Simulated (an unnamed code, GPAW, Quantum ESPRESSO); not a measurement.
# Angle-resolved view of monolayer T-SnS2, part 6 of 6

Wanted: the bands by layer, the work function or ionisation potential, and valence spectra of monolayer T-SnS2. Spin–orbit coupling is left out of the bands unless a step names it.

unnamed code, Quantum ESPRESSO 7.5 and GPAW 26.7.0; DFT, LDA, plane-wave PAW, default files, scalar-relativistic (the session's first sound run).

So far. Step 4 (Bands by layer): The largest force component on a free atom is 0.110 eV/Å. The relaxation held a dispersion term that this run leaves out, so the two needn't agree; the term doesn't enter the levels.

### 9. GPAW, plane waves

This step: DFT, LDA, PAW datasets of GPAW, plane waves, scalar-relativistic (GPAW 26.7.0).

GPAW, with its own PAW datasets and plane waves, is a further check on the main run's cell.

File run.py:

```python
import json
import numpy as np
from ase import Atoms
from ase.parallel import paropen
from gpaw import GPAW, PW, FermiDirac, Mixer, MixerDif, setup_paths

atoms = Atoms(['S', 'Sn', 'S'],
              cell=[[3.585792, 0.0, -0.0], [-1.792896, 3.105387, -0.0], [-0.0, -0.0, 17.934]],
              scaled_positions=[[0.333333, 0.666667, 0.58197], [-0.0, -0.0, 0.5], [0.666667, 0.333333, 0.41803]],
              pbc=(True, True, True))
params = dict(mode=PW(420),
              xc='LDA',
              kpts={'size': (12, 12, 1), 'gamma': True},
              occupations=FermiDirac(0.02),
              nbands=-8,
              maxiter=200,
              txt='gs.txt',
              mixer=Mixer(0.05, 8, 80))
atoms.calc = calc = GPAW(**params)
atoms.get_potential_energy()
ef = calc.get_fermi_level()
nk, ns = len(calc.get_ibz_k_points()), calc.get_number_of_spins()
out = dict(free=atoms.get_potential_energy(force_consistent=True), ef=ef, nel=calc.get_number_of_electrons(), cell=atoms.cell[:], frac=atoms.get_scaled_positions(wrap=False),
           eig=[[calc.get_eigenvalues(k, s) for k in range(nk)] for s in range(ns)], forces=atoms.get_forces(apply_constraint=False))
out['v'] = calc.get_electrostatic_potential().mean(axis=(0, 1))
out['site_potential'] = calc.get_atomic_electrostatic_potentials()
dos = calc.dos(shift_fermi_level=False)
e = ef + np.arange(-30, 12, 0.05)
out['e'], out['dos'] = e - ef, dos.raw_dos(e, width=0.12)
kpts = [[0.333333, 0.333333, 0.0], [0.316667, 0.316667, 0.0], [0.3, 0.3, 0.0], [0.283333, 0.283333, 0.0], ..., [0.35, 0.3, 0.0]]  # list cut here
bands = calc.fixed_density(kpts=kpts, symmetry='off', txt='bands.txt', convergence={'bands': -2})
out['band_e'] = [[bands.get_eigenvalues(k, s) for k in range(len(kpts))] for s in range(ns)]
bands.write('bands.gpw', mode='all')
with paropen('out.json', 'w') as f:
    json.dump(out, f, default=lambda a: a.tolist())
```

The run is started by

```sh
OMP_NUM_THREADS=1 mpirun -n 4 gpaw python run.py > run.log
```

Numbers of over 12 decimals in the logs are rounded to 6 here.

Log:

```text
__  _  _
 | _ |_)|_||  |
 |__||  | ||/\| - 26.7.0

units:  Angstrom and eV
cores:  4
OpenMP: True

Versions:

Paths:

Git-hashes:

OMP_NUM_THREADS: 1

Environment variables:
  GPAW_CPUPY:          False
  GPAW_DEBUG:          False
  GPAW_MPI_BACKEND:    cgpaw
  GPAW_MPI_OPTIONS:    None
  GPAW_NO_C_EXTENSION: False
  GPAW_NO_GPU_MPI:     False
  GPAW_TRACE:          False
  GPAW_USE_GPUS:       False

Input parameters:
  mode=PW(ecut=420.0),
  kpts=MonkhorstPack(size=(12, 12, 1), gamma=True),
  maxiter=200,
  mixer=Pulay(name='pulay', nmaxold=8, beta=0.05, weight=80, sigma=0.015, g_ss=None),
  nbands=-8,
  occupations=Occupations(name='fermi-dirac', width=0.02, fixmagmom=False),
  xc=XC(name='LDA')

Diagonalizing LCAO Hamiltonian
Converting LCAO to pw mode

         S

       Sn
            S

Atoms  # Å, Bohr magnetons
|   | symbol |         x |        y |         z |    initial magnetic moments |
|---|--------|-----------|----------|-----------|-----------------------------|
| 0 |      S | -0.000002 | 2.070259 | 10.437050 | ( 0.0000,  0.0000,  0.0000) |
| 1 |     Sn |  0.000000 | 0.000000 |  8.967000 | ( 0.0000,  0.0000,  0.0000) |
| 2 |      S |  1.792898 | 1.035128 |  7.496950 | ( 0.0000,  0.0000,  0.0000) |

Unit cell  # Å
| periodic |         x |         y |         z |   lengths |     angles |
|----------|-----------|-----------|-----------|-----------|------------|
|      yes |  3.585792 |  0.000000 | -0.000000 |  3.585792 |  90.000000 |
|      yes | -1.792896 |  3.105387 | -0.000000 |  3.585792 |  90.000000 |
|      yes | -0.000000 | -0.000000 | 17.934000 | 17.934000 | 120.000000 |

Number of symmetries: 2
Symmetry operations  # r_c * U_cc + t_c -> r_c
|   | kind |            matrix            |
|---|------|------------------------------|
| 0 |  E   |  1, 0, 0,  0, 1, 0,  0, 0, 1 |
| 1 |  i   | -1, 0, 0,  0,-1, 0,  0, 0,-1 |

BZ-sampling:
  Number of BZ points: 144
  Number of IBZ points: 74

  Monkhorst-Pack size: [12, 12, 1]
  Monkhorst-Pack shift: [0.041667, 0.041667, 0.0]

K-points  # in reciprocal-cell coordinates
|     |                                coordinates |     weight |
|-----|--------------------------------------------|------------|
|   0 | ( -0.00000000,  -0.00000000,   0.00000000) | 0.00694444 |
|   1 | ( -0.00000000,   0.08333333,   0.00000000) | 0.01388889 |
|   2 | ( -0.00000000,   0.16666667,   0.00000000) | 0.01388889 |
|   3 | ( -0.00000000,   0.25000000,   0.00000000) | 0.01388889 |
|   4 | ( -0.00000000,   0.33333333,   0.00000000) | 0.01388889 |
|   5 | ( -0.00000000,   0.41666667,   0.00000000) | 0.01388889 |
|   6 | ( -0.00000000,   0.50000000,   0.00000000) | 0.00694444 |
|   7 | (  0.08333333,  -0.41666667,   0.00000000) | 0.01388889 |
|   8 | (  0.08333333,  -0.33333333,   0.00000000) | 0.01388889 |
|   9 | (  0.08333333,  -0.25000000,   0.00000000) | 0.01388889 |
| ... |                                            |            |
|  73 | (  0.50000000,   0.50000000,   0.00000000) | 0.00694444 |

Plane wave coefficients: 3948
Cutoff: 420.0 eV

Spin-components: 1 (collinear spins)
Bands:           21
Projectors:      16
Spin-degeneracy: 2
Datatype:        complex128

  Storage: CPU
  Wave functions: 95_900_448 bytes (23_975_112 per core)
  Projectors: 105_033_824 bytes (26_258_456 per core)

Parallelization:
  kpt:    4
  domain: 1
  band:   1

Density:
  Valence electrons: 26.0
  Components: 1
  Grid points: [18 18 90]
  Charge: 0.0  # |e|

Potential:
  Grid points: [18 18 90]

species:
  S:
    name:    Sulfur
    Z:       16.0
    valence: 6
    core:    10
    charge:  0.0  # [|e|]
    file:    S.LDA.gz
    compensation charges:
      type: gauss
      rc: 0.24  # [Å]
      lmax: 2
    cutoffs:
      filter: 1.77  # [Å]
      core: 1.66  # [Å]
    projectors
    | kind |    occ | energy [eV] | rcut [Å] |
    |------|--------|-------------|----------|
    |   3s |  2.000 |     -17.278 |    0.974 |
    |   3p |  4.000 |      -7.106 |    0.979 |
    |    s |        |       9.933 |    0.974 |
    |    p |        |      20.105 |    0.979 |
    |    d |        |       0.000 |    0.900 |

    Using partial waves for S as LCAO basis

  Sn:
    name:    Tin
    Z:       50.0
    valence: 14
    core:    36
    charge:  0.0  # [|e|]
    file:    Sn.LDA.gz
    compensation charges:
      type: gauss
      rc: 0.38  # [Å]
      lmax: 2
    cutoffs:
      filter: 2.23  # [Å]
      core: 2.35  # [Å]
    projectors
    | kind |    occ | energy [eV] | rcut [Å] |
    |------|--------|-------------|----------|
    |   5s |  2.000 |     -10.799 |    1.201 |
    |   5p |  2.000 |      -3.869 |    1.270 |
    |   4d | 10.000 |     -25.910 |    1.185 |
    |    s |        |      16.413 |    1.201 |
    |    p |        |      23.342 |    1.270 |
    |    d |        |       1.302 |    1.185 |

    Using partial waves for Sn as LCAO basis

Reference energy: -189514.754698  # eV

eigensolver:
  PPCG
  Converge bands: occupied
  niter=2

density mixing:
  Pulay-Mixer
  Linear mixing parameters: 0.05
  Old densities: 8
  Fourier metric: weight=80, sigma=0.015

occupation numbers:
  Fermi-Dirac:
    width: 0.0200  # eV

poisson solver:
  ecut: 3360.0  # eV

xc functional:
  name: None

convergence criteria:
- Maximum [total energy] change in last 3 cyles: 0.0005 eV / valence electron
- Maximum integral of absolute [dens]ity change: 0.0001 electrons / valence electron
- Maximum integral of absolute [eigenst]ate change: 4e-08 eV^2 / valence electron
maximum number of iterations: 200

SCF iterations
|iter     |      energy | eigst |  dens |
|---------|-------------|-------|-------|
|iter:   1|  -15.528536 | +0.17 |       |
|iter:   2|  -15.456056 | -1.49 | -1.16 |
|iter:   3|  -15.137743 | -1.86 | -1.20 |
|iter:   4|  -15.104180 | -2.44 | -1.45 |
|iter:   5|  -15.084239 | -2.61 | -1.60 |
|iter:   6|  -15.093663 | -2.73 | -1.93 |
|iter:   7|  -15.079145 | -3.03 | -2.03 |
|iter:   8|  -15.079205 | -4.58 | -3.03 |
|iter:   9|  -15.079198c| -5.17 | -3.09 |
|iter:  10|  -15.079172c| -5.70 | -3.28 |
|iter:  11|  -15.079175c| -6.51 | -3.73 |
|iter:  12|  -15.079175c| -7.55c| -4.38c|

Converged in 12 steps
Energy contributions relative to reference atoms: (reference = -189514.754698)

Energy contributions:
  Kinetic:          23.733466
  Coulomb:         -21.339155
  Zero:              0.020635
  External:          0.000000
  Xc:              -17.494121
  Entropy:          -0.000000
  Spinorbit:         0.000000
  ----------------------------
  Free energy:     -15.079175
  Extrapolated:    -15.079175

dipole moment: (-6.005107, -10.401150, 0.000014)  # |e|*Ang

Fermi level: -2.117
Eigenvalues  # (at kpt = [-0.000, -0.000, 0.000])
| band index |      eig [eV] | occ [0-2] |
|------------|---------------|-----------|
|          0 |       -23.790 |     2.000 |
|        ... |               |           |
|          5 |       -16.921 |     2.000 |
|          6 |       -14.973 |     2.000 |
|          7 |        -8.168 |     2.000 |
|          8 |        -4.130 |     2.000 |
|          9 |        -3.552 |     2.000 |
|         10 |        -3.552 |     2.000 |
|         11 |        -3.105 |     2.000 |
|         12 |        -3.105 |     2.000 |
|         13 |        -0.468 |     0.000 |
|         14 |         0.736 |     0.000 |
|         15 |         2.392 |     0.000 |
|         16 |         2.392 |     0.000 |
|         17 |         3.338 |     0.000 |
|         18 |         3.452 |     0.000 |
|         19 |         4.371 |     0.000 |
|         20 |         5.603 |     0.000 |

Gap: 1.476 eV
Transition (v -> c):
  (s=0, k=22, n=12, [0.17, -0.17, 0.00]) -> (s=0, k=6, n=13, [-0.00, 0.50, 0.00])
Direct/indirect transitions are different
Direct gap: 1.774 eV
Transition at: (s=0, k=6, n=12, [-0.00, 0.50, 0.00])

Forces  # eV/Ang
|        x |        y |        z |
|----------|----------|----------|
|  0.00000 | -0.00002 |  0.07785 |  # S    0
|  0.00000 |  0.00000 |  0.00000 |  # Sn   1
| -0.00000 |  0.00002 | -0.07785 |  # S    2

```

This step gave:

```yaml
free_energy: -15.08 eV
fermi_energy: -2.117 eV
gap_on_the_k_mesh: 1.476 eV
ionisation_potential_upper_face: 6.837 eV
upper_vacuum_level_less_the_lowest_empty_level_kohn_sham_affinity: 5.362 eV
ionisation_potential_lower_face: 6.837 eV
```

A(k,E), total over k along the path and E. Zero: valence-band maximum.

Values in eV⁻¹, 12 rows by 16 columns, each cell a mean:
```
1.6 1.0 1.2 1.9 2.0 1.6 1.8 1.9 1.7 1.0 0.9 0.9 1.4 1.2 1.6 1.6
0.0 0.0 0.0 0.1 0.5 1.1 0.2 0.6 1.0 0.9 0.9 0.9 0.9 0.5 0.0 0.0
0.1 0.1 0.2 0.7 0.9 0.8 0.8 0.6 0.7 0.1 0.0 0.0 0.0 0.0 0.0 0.1
0.9 0.9 0.7 0.2 0.1 0.3 0.8 0.6 0.1 0.8 0.8 0.1 0.0 0.4 0.9 0.8
0.0 0.0 0.0 0.0 0.0 0.0 0.0 0.0 0.0 0.0 0.1 0.7 0.9 0.4 0.0 0.0
0.1 0.1 0.2 0.1 0.3 1.3 1.6 1.4 1.0 0.9 0.8 0.9 0.6 0.1 0.1 0.1
1.8 1.6 1.7 2.1 2.6 2.6 2.6 3.0 2.4 1.1 1.0 1.2 1.3 1.7 1.7 1.7
0.1 0.2 0.9 0.5 1.5 0.7 0.1 0.2 0.9 1.5 1.6 1.6 1.5 0.9 0.2 0.1
0.9 1.3 0.9 1.6 0.5 0.0 0.0 0.0 0.2 0.8 0.2 0.2 0.3 1.0 1.4 0.9
1.8 1.4 0.9 0.2 0.0 0.0 0.0 0.0 0.0 0.1 0.8 0.7 0.4 0.6 1.3 1.8
0.0 0.0 0.0 0.5 0.9 0.9 0.8 0.8 0.9 0.8 0.1 0.1 0.6 0.4 0.1 0.0
0.0 0.3 0.9 0.4 0.0 0.0 0.0 0.0 0.0 0.1 0.9 0.7 0.1 0.1 0.0 0.0
```
Columns: k along the path (Å⁻¹) from 0 to 2.76; rows upwards: E (eV) from -6.78 to 6.13.

Peaks of A(k,E) at the labelled points: for each region the eleven nearest the zero at most, each over 6 % of that point's highest, and the highest may be left out; weight and spread sum the levels within three half widths or 0.3 eV, so near peaks share levels. Peaks of the spectral function, the first 40 of 63 rows:

| point | weight on | E (eV) | A (1/eV) | weight near the peak | rms spread of levels (eV) |
| --- | --- | --- | --- | --- | --- |
| K | total | -3.86 | 12.82 | 2 | 0 |
| K | total | -3.48 | 6.586 | 1 | 0 |
| K | total | -0.8 | 12.71 | 2 | 0 |
| K | total | 2.66 | 6.361 | 1 | 0 |
| K | total | 6 | 12.55 | 2 | 0 |
| K | top | -3.86 | 3.519 | 0.548 | 0 |
| K | top | -3.48 | 2.167 | 0.331 | 0 |
| K | top | -0.8 | 4.378 | 0.689 | 0 |
| K | top | 2.66 | 2.004 | 0.315 | 0 |
| K | top | 6 | 3.29 | 0.524 | 0 |
| K | middle | -3.86 | 3.656 | 0.574 | 0 |
| K | middle | -3.48 | 0.732 | 0.105 | 0 |
| K | middle | -0.8 | 1.937 | 0.305 | 0 |
| K | middle | 2.66 | 1.929 | 0.303 | 0 |
| K | middle | 6 | 4.558 | 0.726 | 0 |
| Γ | total | -5.14 | 6.186 | 1 | 0 |
| Γ | total | -1.1 | 6.368 | 1 | 0 |
| Γ | total | -0.52 | 12.8 | 2 | 0 |
| Γ | total | -0.06 | 12.56 | 2 | 0 |
| Γ | total | 2.56 | 6.215 | 1 | 0 |
| Γ | total | 3.78 | 6.281 | 1 | 0 |
| Γ | total | 5.42 | 12.42 | 2 | 0 |
| Γ | top | -5.14 | 1.892 | 0.306 | 0 |
| Γ | top | -1.1 | 2.009 | 0.315 | 0 |
| Γ | top | -0.52 | 4.09 | 0.638 | 0 |
| Γ | top | -0.06 | 4.465 | 0.712 | 0 |
| Γ | top | 2.56 | 1.32 | 0.212 | 0 |
| Γ | top | 3.78 | 1.444 | 0.23 | 0 |
| Γ | top | 5.42 | 2.186 | 0.351 | 0 |
| Γ | middle | -5.14 | 2.051 | 0.332 | 0 |
| Γ | middle | -1.1 | 1.106 | 0.174 | 0 |
| Γ | middle | -0.52 | 1.997 | 0.313 | 0 |
| Γ | middle | -0.06 | 1.248 | 0.197 | 0 |
| Γ | middle | 2.56 | 1.909 | 0.307 | 0 |
| Γ | middle | 3.78 | 1.614 | 0.257 | 0 |
| Γ | middle | 5.42 | 5.779 | 0.933 | 0 |
| M | total | -4.72 | 6.365 | 1 | 0 |
| M | total | -2.4 | 6.997 | 2 | 0.073 |
| M | total | -2.26 | 7.036 | 2 | 0.073 |
| M | total | -0.64 | 6.51 | 1 | 0 |

From the valence-band maximum. The planar mean, electrostatic potential by z:

z (Å), planar mean, electrostatic potential (eV) and a bar from the least value:
```
        0        6.8 ##############################
        1        6.8 ##############################
        2        6.8 ##############################
        3        6.8 ##############################
        4        6.8 ##############################
        5        6.8 ##############################
        6        6.5 #############################
        7       -1.4 ###################
        8       -5.3 ##############
        9      -16.2 
       10       -6.2 #############
       11        0.0 #####################
       12        6.5 ##############################
       13        6.8 ##############################
       14        6.8 ##############################
       15        6.8 ##############################
       16        6.8 ##############################
       17        6.8 ##############################
```

The DOS has structure finer than the step of the table below, so its rows give means over 1 eV, whole bins alone (the curve runs from -22.2 to 7.02 eV). Peaks (eV: height): -20.7: 36.9, -11.1: 5.17, -0.4: 5.45, 6.1: 6.39.

The DOS by E, zero at the valence-band maximum; means over each step:

E (eV), DOS (states/eV/cell) and a bar:
```
      -21        9.5 ##############################
      -20        0.5 #
      -19        0.0 
      -18        0.0 
      -17        0.0 
      -16        0.0 
      -15        0.0 
      -14        0.2 #
      -13        0.6 ##
      -12        1.4 ####
      -11        1.7 #####
      -10        0.0 
       -9        0.0 
       -8        0.0 
       -7        0.9 ###
       -6        0.6 ##
       -5        0.7 ##
       -4        1.4 ####
       -3        1.7 #####
       -2        1.9 ######
       -1        3.1 ##########
        0        1.7 #####
        1        0.0 
        2        0.8 ##
        3        1.2 ####
        4        0.1 
        5        1.5 #####
        6        3.7 ############
```

Levels are drawn here with a half width of 0.05 eV, so heights of A(k,E) don't compare between steps with other widths.

### 10. One cell, several programs

Each program ran the same cell and functional with its own potentials and basis. Levels are from each run's zero of energy.

| quantity | unnamed code | QE | GPAW |
| --- | --- | --- | --- |
| ionisation potential, upper face (eV) | 6.84 | 6.84 | 6.84 |
| level at K (eV) | -3.86 | -3.87 | -3.86 |
| level at K (eV) | -3.47 | -3.48 | -3.48 |
| level at K (eV) | -0.80 | -0.80 | -0.80 |
| level at K (eV) | 2.66 | 2.65 | 2.66 |
| level at Γ (eV) | -1.09 | -1.09 | -1.09 |
| level at Γ (eV) | -0.51 | -0.51 | -0.51 |
| level at Γ (eV) | -0.07 | -0.07 | -0.07 |
| level at Γ (eV) | 2.57 | 2.56 | 2.57 |
| level at M (eV) | -2.26 | -2.26 | -2.26 |
| level at M (eV) | -0.64 | -0.64 | -0.64 |
| level at M (eV) | -0.30 | -0.30 | -0.30 |
| level at M (eV) | 1.47 | 1.46 | 1.48 |

### 11. What came out

```yaml
ionisation_potential: 6.84 eV
electron_affinity_kohn_sham: 5.37 eV
```

The valence top of monolayer T-SnS2 lies 6.84 eV below the vacuum and the lowest empty level 5.37 eV. The gap on the path is indirect, from a point between Γ and M to M. The scalar-relativistic gap is 0.24 eV wider than in the crystal as given, the usual direction, since the bands that disperse along the stacking narrow in few sheets; relaxation of the sheet may add to it. At 21.2 eV the valence spectrum has its highest listed peaks within 9.65 eV at 0.6 eV (S 3p), 2.4 eV (S 3p) and 4.2 eV (S 3p). At 1486.7 eV the valence spectrum has its highest listed peaks within 13 eV at 0.6 eV (S 3p), 2.4 eV (S 3p), 4.2 eV (mixed, S 3p leading), 6.9 eV (Sn 5s) and 11.3 eV (S 3s), and the deeper Sn 4d line at 20.8 eV is higher still (without the spin–orbit splitting that a measurement shows). The shell named is the one with most of the intensity, cross sections included, not always the one with most states there. In the main run, from 1486.7 eV towards hard X-rays the S 3s share grows by 8 points, as its cross section falls more slowly with photon energy than those of the shells it gains on. The plane-wave programs agree on the ionisation potential, upper face to 0.01 eV. Over the 12 levels in this table, those of QE differ from the unnamed code's by 0.004 eV on average and 0.007 eV at most, matching each to the nearest level within 0.3 eV. Over the 12 levels in this table, those of GPAW differ from the unnamed code's by 0.003 eV on average and 0.007 eV at most, matching each to the nearest level within 0.3 eV. Semilocal functionals put filled localised shells such as Sn 4d too near the top of the filled states. Spin–orbit coupling is left out, which matters for the heavy atoms here. The affinity uses the Kohn–Sham gap, which is too small, so the true affinity is lower and the true ionisation potential usually higher.

[Logs are printed without paths, hosts, clocks, repeated set-up lines and the standing remarks that a program may print on its own settings, such as how far it seeks lower states.]

[Hosts, paths, dates, database ids (printed as entryN), source tags and the programs' standing remarks are cut or masked in the printed files.]

[Maps of the electrostatic potential energy from the unnamed code leave out the sawtooth potential of an applied field or a dipole correction, so their vacuum need not be flat; work functions include it.]
